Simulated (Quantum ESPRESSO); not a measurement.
## CaO (Lime): electronic free energy of the static lattice less the lowest against volume, fitted and tested on a withheld row

System: CaO (Lime), 1 Ca and 1 O in the cell, space group Fm-3m. From the study “CaO (Lime): from strain to phonon shift”.

Method: DFT PBE, scalar-relativistic, plane waves, GBRV ultrasoft pseudopotentials (Quantum ESPRESSO 7.5). Settings shared by all rows: cutoff 55 Ry, 8×8×8 k-mesh, fixed occupations, SCF threshold 1.00e-12 Ry.

Each row is one run; the cell is scaled evenly and the fractional positions agree within 0.0002.

Results; the value marked ? is withheld (times on 4 MPI ranks of Arm Neoverse V1, shared host):

| volume (Å³/atom) | electronic free energy of the static lattice less the lowest (meV/atom) | time |
| --- | --- | --- |
| 13.254 | 18.78 | 5 s |
| 13.677 | ? | 4.8 s |
| 14.1 | 0.00 | 4.8 s |
| 14.523 | 3.90 | 4.9 s |
| 14.946 | 14.95 | 4.7 s |

Choose a law, fit it, and give the withheld electronic free energy of the static lattice less the lowest (volume = 13.677 Å³/atom).

**Law.** Energy against volume follows the Birch–Murnaghan form, which is a polynomial in the Eulerian strain: second order (which fixes B′ at 4), a parabola in t = (V/14.1)^(−2/3) − 1. In symbols, E = c0 + c1 t + c2 t², with electronic free energy of the static lattice less the lowest in meV/atom.

**Fit.** Least squares on 4 rows gives c0 = 0.014593, c1 = 5.7209 and c2 = 10443.9.

| volume (Å³/atom) | t | computed | fit | computed − fit |
| --- | --- | --- | --- | --- |
| 13.254 | 0.042113 | 18.78 | 18.778 | 0.002 |
| 14.1 | 0 | 0.00 | 0.015 | -0.015 |
| 14.523 | -0.019513 | 3.90 | 3.880 | 0.020 |
| 14.946 | -0.038101 | 14.95 | 14.958 | -0.008 |

The slope vanishes at t = -2.74e-4, so the minimum lies at V = 14.1 × (1 + t)^(−3/2) = 14.11 Å³/atom. There B = V d²E/dV² = (4/9)(1 + t)² (d²E/dt²) / V = 105 GPa.

**Prediction.** At volume = 13.677 Å³/atom, t = 0.020514, so the law predicts 4.527 meV/atom. The computed value is 4.46 meV/atom, 0.067 below the prediction. The row lies between fitted rows, so this is an interpolation.

[Hosts, paths, dates, database ids (printed as entryN), source tags and the programs' standing remarks are cut or masked in the printed files.]
